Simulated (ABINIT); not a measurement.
**Calcium (Fm-3m): phonons and their coupling to the electrons**

Wanted: the coupling constant λ of Calcium (Fm-3m) at ambient pressure.

Program: ABINIT 10.8.3. Level of theory: DFT PBEsol, scalar-relativistic, plane waves, PseudoDojo norm-conserving pseudopotentials. Results are calculated unless marked as measured.

### Step 1. Set-up

Symmetry: Fm-3m, No. 225, cubic system. The conventional cell has a = 5.588 Å, b = 5.588 Å, c = 5.588 Å, α = 90.00°, β = 90.00°, γ = 90.00°. Nearest to Ca lie 12 Ca at 3.95 Å.

### Step 2. A first look

A first run with smearing and empty bands tells whether the crystal has a gap, which decides between fixed occupations and smearing later on.

Input file probe.abi:

```
# ground state
tolvrs 1.0d-08
prtden 1
prtwf 1

# basis, mesh and filling
ecut 28.0
ngkpt 6 6 6
nshiftk 1
shiftk 0.0 0.0 0.0
istwfk *1
occopt 7
tsmear 0.005
nband 11
nstep 100
diemac 9.0
prtebands 0
prtgsr 0

# cell and atoms
acell 3*1.0 Angstrom
rprim 
    0.0 2.7942 2.7942
    2.7942 0.0 2.7942
    2.7942 2.7942 0.0
ntypat 1
znucl 20
natom 1
typat 1
xred 
    0.0 0.0 0.0
pp_dirpath "./pseudo"
pseudos "Ca.upf"
```

Run with:

```
OMP_NUM_THREADS=1 mpirun -n 4 abinit probe.abi > probe.log
```

Numbers of over 12 decimals in the logs are rounded to 6 here.

probe.abo, the main output file:

```text
[banners, grids, parts of the stress and lines that vanish by symmetry left out]
- input  file    -> probe.abi
- output file    -> probe.abo
- root for input  files -> probei
[...]
Symmetries : space group Fm -3 m (#225); Bravais cF (face-center cubic)
[...]
mpw =        2100          nfft =       46656          nkpt =          16
[...]
== DATASET  1 ==================================================================
[...]
cutoff_energies: {ecut:  28.0, pawecutdg:  -1.0, }
[...]
ETOT  1  -38.631764765798    -3.863E+01 6.531E-02 9.621E-01
 ETOT  2  -38.641344009041    -9.579E-03 1.225E-02 4.500E-02
 ETOT  3  -38.641353265804    -9.257E-06 5.845E-03 9.982E-03
 ETOT  4  -38.641354760374    -1.495E-06 9.149E-04 1.534E-04
 ETOT  5  -38.641354771830    -1.146E-08 3.356E-04 4.303E-07
 ETOT  6  -38.641354771875    -4.475E-11 8.728E-04 9.029E-09
 At SCF step    6       vres2   =  9.03E-09 < tolvrs=  1.00E-08 =>converged.
[...]
sigma(1 1)=  5.26688065E-05  sigma(3 2)=  0.00000000E+00
  sigma(2 2)=  5.26688065E-05  sigma(3 1)=  0.00000000E+00
  sigma(3 3)=  5.26688065E-05  sigma(2 1)=  0.00000000E+00
[...]
convergence: {deltae: -4.475E-11, res2:  9.029E-09, residm:  8.728E-04, diffor: null, }
etotal    :  -3.86413548E+01
[...]
sigma(1 1)=  5.26688065E-05  sigma(3 2)=  0.00000000E+00
  sigma(2 2)=  5.26688065E-05  sigma(3 1)=  0.00000000E+00
  sigma(3 3)=  5.26688065E-05  sigma(2 1)=  0.00000000E+00
[...]
- sigma(1 1)=  1.54956979E+00  sigma(3 2)=  0.00000000E+00
- sigma(2 2)=  1.54956979E+00  sigma(3 1)=  0.00000000E+00
- sigma(3 3)=  1.54956979E+00  sigma(2 1)=  0.00000000E+00
[...]
fcart     -0.0000000000E+00 -0.0000000000E+00 -0.0000000000E+00
           strten      5.2668806544E-05  5.2668806544E-05  5.2668806544E-05
================================================================================

[key lines of the parts left out:]
pressure_GPa:  -1.5496E+00
```

Run time: 3.5 s. Hardware: 4 MPI ranks of Arm Neoverse V1, shared host.

This step gave:

| Quantity | Value |
| --- | --- |
| volume per atom | 43.63 Å³ |
| pressure | -1.550 GPa |
| gap on the k-mesh | 0 eV |

No gap opens on this mesh, so smearing is kept; the printed pressure holds the stress of the finite basis too.

### Step 3. Relaxing the cell and atoms

The harmonic expansion needs vanishing forces, and a free crystal bears no stress, so cell and atoms are brought to rest. Stress is more sensitive to the basis than forces are: the last 3 Ha under the cutoff are smoothed with ecutsm, and the cutoff is raised above that of the later runs.

Input file relax.abi:

```
# relaxation
ionmov 2
optcell 2
dilatmx 1.08
ntime 40
tolmxf 1.0d-05
tolvrs 1.0d-14
prtwf 0
prtden 0
chksymtnons 0

# basis, mesh and filling
ecut 35.0
ecutsm 3.0
ngkpt 8 8 8
nshiftk 1
shiftk 0.0 0.0 0.0
istwfk *1
occopt 7
tsmear 0.01
nband 11
nstep 100
diemac 1000000.0
prtebands 0
prtgsr 0

# cell and atoms
acell 3*1.0 Angstrom
rprim 
    0.0 2.7942 2.7942
    2.7942 0.0 2.7942
    2.7942 2.7942 0.0
ntypat 1
znucl 20
natom 1
typat 1
xred 
    0.0 0.0 0.0
pp_dirpath "./pseudo"
pseudos "Ca.upf"
```

Run with:

```
OMP_NUM_THREADS=1 mpirun -n 4 abinit relax.abi > relax.log
```

relax.abo, the main output file:

```text
[banners, grids, parts of the stress and lines that vanish by symmetry left out]
- input  file    -> relax.abi
- output file    -> relax.abo
- root for input  files -> relaxi
[...]
Symmetries : space group Fm -3 m (#225); Bravais cF (face-center cubic)
[...]
mpw =        3695          nfft =       91125          nkpt =          29
[...]
== DATASET  1 ==================================================================
[...]
cutoff_energies: {ecut:  35.0, pawecutdg:  -1.0, }
[...]
ETOT  1  -38.631430587982    -3.863E+01 1.205E-01 1.453E+00
 ETOT  2  -38.643129869365    -1.170E-02 6.859E-02 1.184E-01
 ETOT  3  -38.643135520114    -5.651E-06 5.401E-03 1.460E-02
 ETOT  4  -38.643136339541    -8.194E-07 3.183E-03 1.880E-04
 ETOT  5  -38.643136358415    -1.887E-08 3.108E-03 9.802E-06
[...]
At SCF step   10       vres2   =  2.04E-15 < tolvrs=  1.00E-14 =>converged.
[...]
sigma(1 1)=  3.90307267E-05  sigma(3 2)=  0.00000000E+00
  sigma(2 2)=  3.90307267E-05  sigma(3 1)=  0.00000000E+00
  sigma(3 3)=  3.90307267E-05  sigma(2 1)=  0.00000000E+00
[...]
convergence: {deltae: -1.350E-13, res2:  2.038E-15, residm:  4.452E-05, diffor: null, }
etotal    :  -3.86431364E+01
[...]
ETOT  1  -38.643117877179    -3.864E+01 1.290E-04 7.833E-01
[...]
At SCF step    9       vres2   =  1.24E-15 < tolvrs=  1.00E-14 =>converged.
[...]
sigma(1 1)=  3.73309780E-05  sigma(3 2)=  0.00000000E+00
  sigma(2 2)=  3.73309780E-05  sigma(3 1)=  0.00000000E+00
  sigma(3 3)=  3.73309780E-05  sigma(2 1)=  0.00000000E+00
[...]
convergence: {deltae:  1.293E-12, res2:  1.236E-15, residm:  1.798E-05, diffor: null, }
etotal    :  -3.86431758E+01
[...]
ETOT  1  -38.608268289173    -3.861E+01 1.341E-01 3.889E+02
[...]
At SCF step   10       vres2   =  8.08E-15 < tolvrs=  1.00E-14 =>converged.
[...]
sigma(1 1)= -2.69446548E-06  sigma(3 2)=  0.00000000E+00
  sigma(2 2)= -2.69446548E-06  sigma(3 1)=  0.00000000E+00
  sigma(3 3)= -2.69446548E-06  sigma(2 1)=  0.00000000E+00
[...]
convergence: {deltae: -1.428E-12, res2:  8.081E-15, residm:  3.683E-07, diffor: null, }
etotal    :  -3.86435521E+01
[...]
ETOT  1  -38.643461965016    -3.864E+01 4.698E-05 1.306E+00
[...]
At SCF step    9       vres2   =  1.15E-15 < tolvrs=  1.00E-14 =>converged.
[...]
sigma(1 1)=  1.52233549E-07  sigma(3 2)=  0.00000000E+00
  sigma(2 2)=  1.52233549E-07  sigma(3 1)=  0.00000000E+00
  sigma(3 3)=  1.52233549E-07  sigma(2 1)=  0.00000000E+00
[...]
convergence: {deltae: -3.126E-13, res2:  1.151E-15, residm:  2.980E-05, diffor: null, }
etotal    :  -3.86435537E+01
[...]
ETOT  1  -38.643553462306    -3.864E+01 2.127E-05 3.786E-03
[...]
ETOT  7  -38.643553731544    -2.274E-13 9.871E-06 2.413E-13
 ETOT  8  -38.643553731545    -1.030E-12 1.969E-05 4.701E-16
 At SCF step    8       vres2   =  4.70E-16 < tolvrs=  1.00E-14 =>converged.
[...]
sigma(1 1)=  5.28915125E-10  sigma(3 2)=  0.00000000E+00
  sigma(2 2)=  5.28915125E-10  sigma(3 1)=  0.00000000E+00
  sigma(3 3)=  5.28915124E-10  sigma(2 1)=  0.00000000E+00
[...]
convergence: {deltae: -1.030E-12, res2:  4.701E-16, residm:  1.969E-05, diffor: null, }
etotal    :  -3.86435537E+01
[...]
At Broyd/MD step   5, gradients are converged :
[...]
sigma(1 1)=  5.28915125E-10  sigma(3 2)=  0.00000000E+00
  sigma(2 2)=  5.28915125E-10  sigma(3 1)=  0.00000000E+00
  sigma(3 3)=  5.28915124E-10  sigma(2 1)=  0.00000000E+00
[...]
- sigma(1 1)=  1.55612202E-05  sigma(3 2)=  0.00000000E+00
- sigma(2 2)=  1.55612202E-05  sigma(3 1)=  0.00000000E+00
- sigma(3 3)=  1.55612202E-05  sigma(2 1)=  0.00000000E+00
[...]
fcart     -0.0000000000E+00 -0.0000000000E+00 -0.0000000000E+00
           strten      5.2891512524E-10  5.2891512481E-10  5.2891512437E-10
================================================================================

[key lines of the parts left out:]
pressure_GPa:  -1.5561E-05
Total energy (etotal) [Ha]= -3.86435537315451E+01
```

The job ended after 59 s (4 MPI ranks; 3.9 min of CPU time).

Step by step:

| step | energy less that of the first step (eV) | largest force (eV/Å) | volume (Å³) |
| --- | --- | --- | --- |
| 1 | 0.0000 | 0.0000 | 43.63 |
| 2 | -0.0011 | 0.0000 | 43.48 |
| 3 | -0.0113 | 0.0000 | 40.44 |
| 4 | -0.0114 | 0.0000 | 40.63 |
| 5 | -0.0114 | 0.0000 | 40.62 |

| conventional cell, symmetrised | before | after | change |
| --- | --- | --- | --- |
| a (Å) | 5.588 | 5.457 | -2.4 % |
| b (Å) | 5.588 | 5.457 | -2.4 % |
| c (Å) | 5.588 | 5.457 | -2.4 % |
| volume (Å³/atom) | 43.63 | 40.62 | -6.9 % |

The relaxed structure:

```xyz
1
Lattice="0.0000 2.7284 2.7284 2.7284 0.0000 2.7284 2.7284 2.7284 0.0000" Properties=species:S:1:pos:R:3 pbc="T T T"
Ca    0.0000    0.0000    0.0000
```

This step gave:

```yaml
volume_per_atom: 40.62 Å³
pressure: -1.56e-5 GPa
```

The volume changes by -6.9 % in this run and stands -6.9 % from the first cell.

### Step 4. Self-consistent run for the response

First-order wavefunctions inherit every error of the ground state, hence the very tight tolvrs. Smearing stays on, as the first look found no gap above 0.3 eV.

Input file gs.abi:

```
# ground state
tolvrs 1.0d-16
prtden 1
prtwf 1

# basis, mesh and filling
ecut 28.0
ngkpt 8 8 8
nshiftk 1
shiftk 0.0 0.0 0.0
istwfk *1
occopt 7
tsmear 0.01
nband 11
nstep 100
diemac 1000000.0
prtebands 0
prtgsr 0

# cell and atoms
acell 3*1.0 Angstrom
rprim 
    0.0 2.728404434 2.728404434
    2.728404434 0.0 2.728404434
    2.728404434 2.728404434 0.0
ntypat 1
znucl 20
natom 1
typat 1
xred 
    0.0 0.0 0.0
pp_dirpath "./pseudo"
pseudos "Ca.upf"
```

Run with:

```
OMP_NUM_THREADS=1 mpirun -n 4 abinit gs.abi > gs.log
```

gs.abo, the main output file:

```text
[banners, grids, parts of the stress and lines that vanish by symmetry left out]
- input  file    -> gs.abi
- output file    -> gs.abo
- root for input  files -> gsi
[...]
Symmetries : space group Fm -3 m (#225); Bravais cF (face-center cubic)
[...]
mpw =        1964          nfft =       46656          nkpt =          29
[...]
== DATASET  1 ==================================================================
[...]
cutoff_energies: {ecut:  28.0, pawecutdg:  -1.0, }
[...]
ETOT  1  -38.631646927334    -3.863E+01 7.681E-02 8.459E-01
 ETOT  2  -38.643188707274    -1.154E-02 8.948E-03 4.740E-02
 ETOT  3  -38.643193582832    -4.876E-06 3.853E-03 7.516E-03
 ETOT  4  -38.643194468015    -8.852E-07 1.476E-03 8.979E-05
 ETOT  5  -38.643194477445    -9.431E-09 6.252E-04 2.388E-06
[...]
ETOT 10  -38.643194477689    -1.137E-12 2.053E-05 1.383E-16
 ETOT 11  -38.643194477689     5.684E-14 3.332E-05 8.733E-19
 At SCF step   11       vres2   =  8.73E-19 < tolvrs=  1.00E-16 =>converged.
[...]
sigma(1 1)=  1.27927828E-05  sigma(3 2)=  0.00000000E+00
  sigma(2 2)=  1.27927828E-05  sigma(3 1)=  0.00000000E+00
  sigma(3 3)=  1.27927828E-05  sigma(2 1)=  0.00000000E+00
[...]
convergence: {deltae:  5.684E-14, res2:  8.733E-19, residm:  3.332E-05, diffor: null, }
etotal    :  -3.86431945E+01
[...]
sigma(1 1)=  1.27927828E-05  sigma(3 2)=  0.00000000E+00
  sigma(2 2)=  1.27927828E-05  sigma(3 1)=  0.00000000E+00
  sigma(3 3)=  1.27927828E-05  sigma(2 1)=  0.00000000E+00
[...]
- sigma(1 1)=  3.76376664E-01  sigma(3 2)=  0.00000000E+00
- sigma(2 2)=  3.76376664E-01  sigma(3 1)=  0.00000000E+00
- sigma(3 3)=  3.76376664E-01  sigma(2 1)=  0.00000000E+00
[...]
fcart     -0.0000000000E+00 -0.0000000000E+00 -0.0000000000E+00
           strten      1.2792782775E-05  1.2792782775E-05  1.2792782775E-05
================================================================================

[key lines of the parts left out:]
pressure_GPa:  -3.7638E-01
```

Elapsed: 7.6 s, on 4 MPI ranks.

Read from the output:

* pressure: -0.3764 GPa

The cell stands at -0.38 GPa: the relaxation ran with a smoothed and higher cutoff, and the difference is a stress of the finite basis.

[end of part 1 of 5]

[Host names and launcher messages were left out of these logs when they were recorded.]

[Logs are printed without paths, hosts, clocks, repeated set-up lines and the standing remarks that a program may print on its own settings, such as how far it seeks lower states.]

[Hosts, paths, dates, database ids (printed as entryN), source tags and the programs' standing remarks are cut or masked in the printed files.]
